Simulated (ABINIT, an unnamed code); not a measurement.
# Ho (P6_3/mmc): electron-phonon coupling, part 2 of 6

How strong is the electron-phonon coupling in Ho (P6_3/mmc)?

ABINIT 10.8.3; DFT PBEsol, scalar-relativistic, plane waves, PseudoDojo norm-conserving, 4f in core pseudopotentials (the lanthanide files made for PBE).

So far. Step 3 (Relaxation): The volume changes by -5.2 % in this run and stands -5.2 % from the first cell. Step 4 (Self-consistent run for the response): The cell stands at -0.54 GPa: the relaxation ran with a smoothed and higher cutoff, and the difference is a stress of the finite basis. The relaxed cell has a = 3.518, c = 5.504 Å (conventional setting).

## 5. Zone-centre response

At q = 0 one unit cell holds all displacements. The response is solved for single atoms along the cell's directions, and symmetry skips those that follow from others. The crystal is treated as a metal, which screens a static field, so no field response is asked.

Contents of dfpt_gamma.abi:

```

# common to the responses
getwfk_filepath "gso_WFK"
kptopt 2
nqpt 1
qpt 0.0 0.0 0.0
asr 0
chneut 0

# displacements
rfphon 1
rfatpol 1 2
rfdir 1 1 1
tolvrs 1.0d-10
prtwf 0
prtpot 1

# basis, mesh and filling
ecut 21.0
ixc -116133
ngkpt 9 9 6
nshiftk 1
shiftk 0.0 0.0 0.0
istwfk *1
occopt 7
tsmear 0.01
nband 18
nstep 100
diemac 1000000.0
prtebands 0
prtgsr 0

# cell and atoms
acell 3*1.0 Angstrom
rprim 
    3.517579182 0.0 0.0
    -1.758789591 3.046312932 0.0
    0.0 0.0 5.504339394
ntypat 1
znucl 67
natom 2
typat 1 1
xred 
    1/3 2/3 0.25
    2/3 1/3 0.75
pp_dirpath "./pseudo"
pseudos "Ho.upf"
```

The run is started by

```sh
$ OMP_NUM_THREADS=1 mpirun -n 4 abinit dfpt_gamma.abi > dfpt_gamma.log
```

Numbers of over 12 decimals in the logs are rounded to 6 here.

dfpt_gamma.abo, the main output file:

```text
[banners, grids, parts of the stress and lines that vanish by symmetry left out]
- input  file    -> dfpt_gamma.abi
- output file    -> dfpt_gamma.abo
- root for input  files -> dfpt_gammai
- root for output files -> dfpt_gammao

 Symmetries : space group P6_3/m m c (#194); Bravais hP (primitive hexag.)
================================================================================
 Values of the parameters that define the memory need of the present run (RF).
     intxc =       0      iscf =       7    lmnmax =       7     lnmax =       7
     mgfft =      45  mpssoang =       4    mqgrid =    3001     natom =       2
  nloc_mem =       1    nspden =       1   nspinor =       1    nsppol =       1
      nsym =      24    n1xccc =    2501    ntypat =       1    occopt =       7
   xclevel =       2
-    mband =          18        mffmem =           1         mkmem =          61
-   mkqmem =          61        mk1mem =          61           mpw =        1850
      nfft =       40500          nkpt =         244
- my_mband =          18
================================================================================
================================================================================

--------------------------------------------------------------------------------
------------- Echo of variables that govern the present computation ------------
--------------------------------------------------------------------------------
-
- outvars: echo of selected default values
-   iomode0 =  0 , fftalg0 =312 , wfoptalg0 =  0
-
- outvars: echo of global parameters not present in the input file
-  max_nthreads =    1
-
 -outvars: echo values of preprocessed input variables
 [... echo left out ...]
================================================================================

 chkinp: Checking input parameters for consistency.

[...]
== DATASET  1 ==================================================================
-   mpi_nproc: 4, omp_nthreads: 1 (-1 if OMP is not activated)

--- !DatasetInfo
iteration_state: {dtset: 1, }
dimensions: {natom: 2, nkpt: 244, mband: 18, nsppol: 1, nspinor: 1, nspden: 1, mpw: 1850, }
cutoff_energies: {ecut:  21.0, pawecutdg:  -1.0, }
electrons: {nelect:   2.20000000E+01, charge:   0.00000000E+00, occopt:   7.00000000E+00, tsmear:   1.00000000E-02, }
meta: {optdriver: 1, rfphon: 1, }
...

 mkfilename: getwfk from: gso_WFK

 Real(R)+Recip(G) space primitive vectors, cartesian coordinates (Bohr,Bohr^-1):
 R(1)=  6.6472613  0.0000000  0.0000000  G(1)=  0.1504379  0.0868554  0.0000000
 R(2)= -3.3236306  5.7566971  0.0000000  G(2)=  0.0000000  0.1737107  0.0000000
 R(3)=  0.0000000  0.0000000 10.4016940  G(3)=  0.0000000  0.0000000  0.0961382
 Unit cell volume ucvol=  3.9803403E+02 bohr^3
 Angles (23,13,12)=  9.00000000E+01  9.00000000E+01  1.20000000E+02 degrees
 setup1 : take into account q-point for computing boxcut.

 getcut: wavevector=  0.0000  0.0000  0.0000  ngfft=  30  30  45
         ecut(hartree)=     21.000   => boxcut(ratio)=   2.05057

--- Pseudopotential description ------------------------------------------------
- pspini: atom type   1  psp file is ./pseudo/Ho.upf

   1.22149356E+03                                ecore*ucvol(ha*bohr**3)
--------------------------------------------------------------------------------

 ==>  initialize data related to q vector <==

 The list of irreducible perturbations for this q vector is:
    1)    idir= 1    ipert=   1
    2)    idir= 3    ipert=   1

[...]
The perturbation idir=   2  ipert=   1 is
 symmetric of a previously calculated perturbation.
 So, its SCF calculation is not needed.

 The perturbation idir=   1  ipert=   2 is
 symmetric of a previously calculated perturbation.
 So, its SCF calculation is not needed.

 The perturbation idir=   2  ipert=   2 is
 symmetric of a previously calculated perturbation.
 So, its SCF calculation is not needed.

 The perturbation idir=   3  ipert=   2 is
 symmetric of a previously calculated perturbation.
 So, its SCF calculation is not needed.

--------------------------------------------------------------------------------
 Perturbation wavevector (in red.coord.)   0.000000  0.000000  0.000000
 Perturbation : displacement of atom   1   along direction   1
 Found     2 symmetries that leave the perturbation invariant.

[...]
dfpt_looppert : total number of electrons, from k and k+q
  fully or partially occupied states are    2.200000E+01 and    2.200000E+01.
 Initialisation of the first-order wave-functions :
  ireadwf=   0

--- !BeginCycle
iteration_state: {dtset: 1, }
solver: {iscf: 7, nstep: 100, nline: 4, wfoptalg: 0, }
tolerances: {tolvrs: 1.00E-10, }
...

     iter   2DEtotal(Ha)        deltaE(Ha) residm    vres2
-ETOT  1  0.915790     -9.603E+02 1.025E+00 6.665E+01
 ETOT  2  0.584711     -3.311E-01 6.471E-02 5.832E+00
 ETOT  3  0.578861     -5.850E-03 1.480E-02 5.522E-02
 ETOT  4  0.578843     -1.808E-05 1.016E-02 5.709E-04
 ETOT  5  0.578843     -2.297E-07 4.341E-03 2.118E-04
[...]
At SCF step    9       vres2   =  7.94E-12 < tolvrs=  1.00E-10 =>converged.
[...]
Mean square residual over all n,k,spin=   19.881E-08; max=  52.071E-05

 Thirteen components of 2nd-order total energy (hartree) are
 1,2,3: 0th-order hamiltonian combined with 1st-order wavefunctions
     kin0=   6.47713613E+02 eigvalue=   1.27973228E+02  local=  -3.83453053E+02
 4,5,6: 1st-order hamiltonian combined with 1st and 0th-order wfs
 loc psp =  -1.36865810E+03  Hartree=   3.31015363E+02     xc=  -7.92846935E+01
 note that "loc psp" includes a xc core correction that could be resolved
 7,8,9: eventually, occupation + non-local contributions
    edocc=   1.42724180E+02     enl0=   1.73980694E+02   enl1=  -5.52680559E+02
 1-9 gives the relaxation energy (to be shifted if some occ is /=2.0)
   erelax=  -9.60669332E+02
 10,11,12 Non-relaxation  contributions : frozen-wavefunctions and Ewald
 fr.local=   6.52111511E+02 fr.nonlo=   2.76224374E+02  Ewald=   9.38332725E+00
 13,14 Frozen wf xc core corrections (1) and (2)
 frxc 1  =  -1.33377682E+02  frxc 2 =   1.56906643E+02
 Resulting in :
 2DEtotal=    0.5788430751E+00 Ha. Also 2DEtotal=    0.157511224914E+02 eV
    (2DErelax=   -9.6066933177E+02 Ha. 2DEnonrelax=    9.6124817484E+02 Ha)
    (  non-var. 2DEtotal :    5.7884307475E-01 Ha)

[...]
Perturbation wavevector (in red.coord.)   0.000000  0.000000  0.000000
 Perturbation : displacement of atom   1   along direction   3
 Found     6 symmetries that leave the perturbation invariant.

--------------------------------------------------------------------------------

--------------------------------------------------------------------------------

 dfpt_looppert : total number of electrons, from k and k+q
  fully or partially occupied states are    2.200000E+01 and    2.200000E+01.
 Initialisation of the first-order wave-functions :
  ireadwf=   0

--- !BeginCycle
iteration_state: {dtset: 1, }
solver: {iscf: 7, nstep: 100, nline: 4, wfoptalg: 0, }
tolerances: {tolvrs: 1.00E-10, }
...

     iter   2DEtotal(Ha)        deltaE(Ha) residm    vres2
-ETOT  1   22.001680816996     -2.648E+03 2.025E+00 6.432E+04
[...]
ETOT  9   4.311596     -1.692E-10 1.711E-07 1.219E-09
 ETOT 10   4.311596     -6.094E-11 2.356E-08 5.419E-12

 At SCF step   10       vres2   =  5.42E-12 < tolvrs=  1.00E-10 =>converged.
[...]
Mean square residual over all n,k,spin=   48.274E-12; max=  23.556E-09

 Thirteen components of 2nd-order total energy (hartree) are
 1,2,3: 0th-order hamiltonian combined with 1st-order wavefunctions
     kin0=   1.60789078E+03 eigvalue=   3.11132531E+02  local=  -9.50480374E+02
 4,5,6: 1st-order hamiltonian combined with 1st and 0th-order wfs
 loc psp =  -3.99536202E+03  Hartree=   1.13414357E+03     xc=  -1.98013495E+02
 note that "loc psp" includes a xc core correction that could be resolved
 7,8,9: eventually, occupation + non-local contributions
    edocc=   3.38565723E+02     enl0=   4.22142685E+02   enl1=  -1.33540081E+03
 1-9 gives the relaxation energy (to be shifted if some occ is /=2.0)
   erelax=  -2.66538142E+03
 10,11,12 Non-relaxation  contributions : frozen-wavefunctions and Ewald
 fr.local=   1.57489588E+03 fr.nonlo=   6.69726253E+02  Ewald=   3.67364373E+02
 13,14 Frozen wf xc core corrections (1) and (2)
 frxc 1  =  -3.26738952E+02  frxc 2 =   3.84445457E+02
 Resulting in :
 2DEtotal=    0.4311595640E+01 Ha. Also 2DEtotal=    0.117324494286E+03 eV
    (2DErelax=   -2.6653814192E+03 Ha. 2DEnonrelax=    2.6696930148E+03 Ha)
    (  non-var. 2DEtotal :    4.3115957407E+00 Ha)

[...]
---- first-order wavefunction calculations are completed ----

 ==> Compute Derivative Database <==

 [... matrices left out ...]
  Phonon wavevector (reduced coordinates) :  0.00000  0.00000  0.00000
 Phonon energies in Hartree :
  -8.640940E-06 -5.997293E-06 -5.997292E-06  2.952089E-04  2.952089E-04
   5.149449E-04
 Phonon frequencies in cm-1    :
- -1.896467E+00 -1.316254E+00 -1.316254E+00  6.479087E+01  6.479087E+01
-  1.130174E+02

== END DATASET(S) ==============================================================
================================================================================

 -outvars: echo values of variables after computation
            acell      1.8897261259E+00  1.8897261259E+00  1.8897261259E+00 Bohr
           etotal      4.3115956396E+00
            fcart      0.0000000000E+00  0.0000000000E+00  0.0000000000E+00
           strten      0.0000000000E+00  0.0000000000E+00  0.0000000000E+00
================================================================================
```

Read from the output:

```yaml
largest_acoustic_frequency_at_the_zone_centre_before_the_sum_rule: -1.9 cm⁻¹
highest_optical_zone_centre_mode_no_lo_to_term: 113.0 cm⁻¹
lowest_optical_zone_centre_mode: 64.79 cm⁻¹
```

The acoustic modes at Γ come out as far as 1.9 cm⁻¹ from zero, where they should vanish, a small numerical error.

## 6. Linear response on the mesh

Linear response treats each wavevector of the 3×3×2 mesh in the unit cell; the first-order potentials are kept for the electron-phonon matrix elements.

Contents of dfpt_q.abi:

```
ndtset 5

# wavevectors
qpt1 0.3333333333 0.0 0.0
qpt2 0.3333333333 0.3333333333 0.0
qpt3 0.0 0.0 0.5
qpt4 0.3333333333 0.0 0.5
qpt5 0.3333333333 0.3333333333 0.5

# displacements
getwfk_filepath "gso_WFK"
getwfq_filepath "gso_WFK"
kptopt 3
nqpt 1
rfphon 1
rfatpol 1 2
rfdir 1 1 1
tolvrs 1.0d-10
prtwf 0
prtpot 1

# basis, mesh and filling
ecut 21.0
ixc -116133
ngkpt 9 9 6
nshiftk 1
shiftk 0.0 0.0 0.0
istwfk *1
occopt 7
tsmear 0.01
nband 18
nstep 100
diemac 1000000.0
prtebands 0
prtgsr 0

# cell and atoms
acell 3*1.0 Angstrom
rprim 
    3.517579182 0.0 0.0
    -1.758789591 3.046312932 0.0
    0.0 0.0 5.504339394
ntypat 1
znucl 67
natom 2
typat 1 1
xred 
    1/3 2/3 0.25
    2/3 1/3 0.75
pp_dirpath "./pseudo"
pseudos "Ho.upf"
```

The run is started by

```sh
$ OMP_NUM_THREADS=1 mpirun -n 4 abinit dfpt_q.abi > dfpt_q.log
```

dfpt_q.abo, the main output file:

```text
[banners, grids, parts of the stress and lines that vanish by symmetry left out]
- input  file    -> dfpt_q.abi
- output file    -> dfpt_q.abo
- root for input  files -> dfpt_qi
[...]
DATASET    1 : space group P6_3/m m c (#194); Bravais hP (primitive hexag.)
[...]
nfft =       40500          nkpt =         486
[...]
DATASET    2 : space group P6_3/m m c (#194); Bravais hP (primitive hexag.)
[...]
nfft =       40500          nkpt =         486
[...]
DATASET    3 : space group P6_3/m m c (#194); Bravais hP (primitive hexag.)
[...]
nfft =       40500          nkpt =         486
[...]
DATASET    4 : space group P6_3/m m c (#194); Bravais hP (primitive hexag.)
[...]
nfft =       40500          nkpt =         486
[...]
DATASET    5 : space group P6_3/m m c (#194); Bravais hP (primitive hexag.)
[...]
nfft =       40500          nkpt =         486
[...]
== DATASET  1 ==================================================================
[...]
cutoff_energies: {ecut:  21.0, pawecutdg:  -1.0, }
[...]
Perturbation : displacement of atom   1   along direction   1
[...]
-ETOT  1   26.810197055589     -1.093E+03 1.341E+00 2.302E+05
 ETOT  2   43.207358190174      1.640E+01 1.402E+00 3.903E+05
 ETOT  3   2.199921     -4.101E+01 2.575E-01 8.104E+02
 ETOT  4   2.097878     -1.020E-01 2.814E-02 7.285E+00
 ETOT  5   2.095473     -2.405E-03 2.564E-02 3.021E-01
[...]
At SCF step   12       vres2   =  9.16E-11 < tolvrs=  1.00E-10 =>converged.
[...]
Perturbation : displacement of atom   1   along direction   2
[...]
-ETOT  1   1.814393     -9.789E+02 1.449E+00 5.396E+01
[...]
At SCF step   10       vres2   =  4.76E-12 < tolvrs=  1.00E-10 =>converged.
[...]
Perturbation : displacement of atom   1   along direction   3
[...]
-ETOT  1   9.230432     -2.524E+03 2.129E+00 9.614E+03
[...]
At SCF step   13       vres2   =  6.33E-14 < tolvrs=  1.00E-10 =>converged.
[...]
Phonon wavevector (reduced coordinates) :  0.33333  0.00000  0.00000
 Phonon energies in Hartree :
[...]
Phonon frequencies in cm-1    :
-  5.074320E+01  5.423001E+01  8.655205E+01  9.009981E+01  9.593871E+01
-  1.093352E+02
[...]
== DATASET  2 ==================================================================
[...]
cutoff_energies: {ecut:  21.0, pawecutdg:  -1.0, }
[...]
Perturbation : displacement of atom   1   along direction   1
[...]
-ETOT  1   6.936448     -1.078E+03 1.122E+00 1.485E+04
[...]
At SCF step   11       vres2   =  3.79E-12 < tolvrs=  1.00E-10 =>converged.
[...]
Perturbation : displacement of atom   1   along direction   3
[...]
-ETOT  1   6.077288     -2.470E+03 1.636E+01 1.335E+03
[...]
Phonon wavevector (reduced coordinates) :  0.33333  0.33333  0.00000
 Phonon energies in Hartree :
[...]
Phonon frequencies in cm-1    :
-  8.047021E+01  8.047021E+01  8.175927E+01  8.175927E+01  9.648986E+01
-  1.057021E+02
[...]
== DATASET  3 ==================================================================
[...]
cutoff_energies: {ecut:  21.0, pawecutdg:  -1.0, }
[...]
Perturbation : displacement of atom   1   along direction   1
[...]
-ETOT  1  0.973535     -9.601E+02 1.091E+00 8.177E+01
[...]
Perturbation : displacement of atom   1   along direction   3
[...]
-ETOT  1   298.56166229709     -2.785E+03 2.139E+00 4.106E+06
[...]
Phonon wavevector (reduced coordinates) :  0.00000  0.00000  0.50000
 Phonon energies in Hartree :
[...]
Phonon frequencies in cm-1    :
-  4.758227E+01  4.758227E+01  4.758227E+01  4.758227E+01  8.403047E+01
-  8.403047E+01
[...]
== DATASET  4 ==================================================================
[...]
cutoff_energies: {ecut:  21.0, pawecutdg:  -1.0, }
[...]
Perturbation : displacement of atom   1   along direction   1
[...]
-ETOT  1   17.781315592300     -1.079E+03 1.200E+00 8.823E+04
[...]
Perturbation : displacement of atom   1   along direction   2
[...]
-ETOT  1   1.711701     -9.787E+02 1.148E+00 5.030E+01
[...]
Perturbation : displacement of atom   1   along direction   3
[...]
-ETOT  1   51.172650421303     -2.557E+03 4.425E+00 2.606E+05
[...]
Phonon wavevector (reduced coordinates) :  0.33333  0.00000  0.50000
 Phonon energies in Hartree :
[...]
Phonon frequencies in cm-1    :
-  6.606544E+01  6.606554E+01  7.061015E+01  7.061015E+01  1.036224E+02
-  1.036225E+02
[...]
== DATASET  5 ==================================================================
[...]
cutoff_energies: {ecut:  21.0, pawecutdg:  -1.0, }
[...]
Perturbation : displacement of atom   1   along direction   1
[...]
-ETOT  1   5.044645     -1.075E+03 1.395E+00 7.058E+03
[...]
At SCF step   10       vres2   =  3.05E-11 < tolvrs=  1.00E-10 =>converged.
[...]
Perturbation : displacement of atom   1   along direction   3
[...]
-ETOT  1   10.982936392422     -2.488E+03 2.094E+00 1.502E+04
[...]
ETOT  9   4.565985     -1.314E-10 4.105E+00 2.198E-09
 ETOT 10   4.565985     -2.865E-11 8.189E+00 3.457E-11
 At SCF step   10       vres2   =  3.46E-11 < tolvrs=  1.00E-10 =>converged.
[...]
Phonon wavevector (reduced coordinates) :  0.33333  0.33333  0.50000
 Phonon energies in Hartree :
[...]
Phonon frequencies in cm-1    :
-  4.727108E+01  4.727108E+01  9.914568E+01  9.914568E+01  1.049438E+02
-  1.049438E+02
[...]
strten3     0.0000000000E+00  0.0000000000E+00  0.0000000000E+00
           
================================================================================
```

Numbers from this step:

| Quantity | Value |
| --- | --- |
| lowest mode on the q mesh (acoustic ones at the zone centre apart) | 47.27 cm⁻¹ |

Frequencies (cm⁻¹) before the sum rule at the irreducible wavevectors but Γ, which is solved apart; negative means imaginary. Frequencies by wavevector:

```csv
q (fractions),star,mode 1,mode 2,mode 3,mode 4,mode 5,mode 6
0.3333 0 0,6,50.74,54.23,86.55,90.1,95.94,109.3
0.3333 0.3333 0,2,80.47,80.47,81.76,81.76,96.49,105.7
0 0 0.5,1,47.58,47.58,47.58,47.58,84.03,84.03
0.3333 0 0.5,6,66.07,66.07,70.61,70.61,103.6,103.6
0.3333 0.3333 0.5,2,47.27,47.27,99.15,99.15,104.9,104.9
```

(Continued in part 3 of 6.)

[Host names and launcher messages were left out of these logs when they were recorded.]

[Logs are printed without paths, hosts, clocks, repeated set-up lines and the standing remarks that a program may print on its own settings, such as how far it seeks lower states.]

[Hosts, paths, dates, database ids (printed as entryN), source tags and the programs' standing remarks are cut or masked in the printed files.]
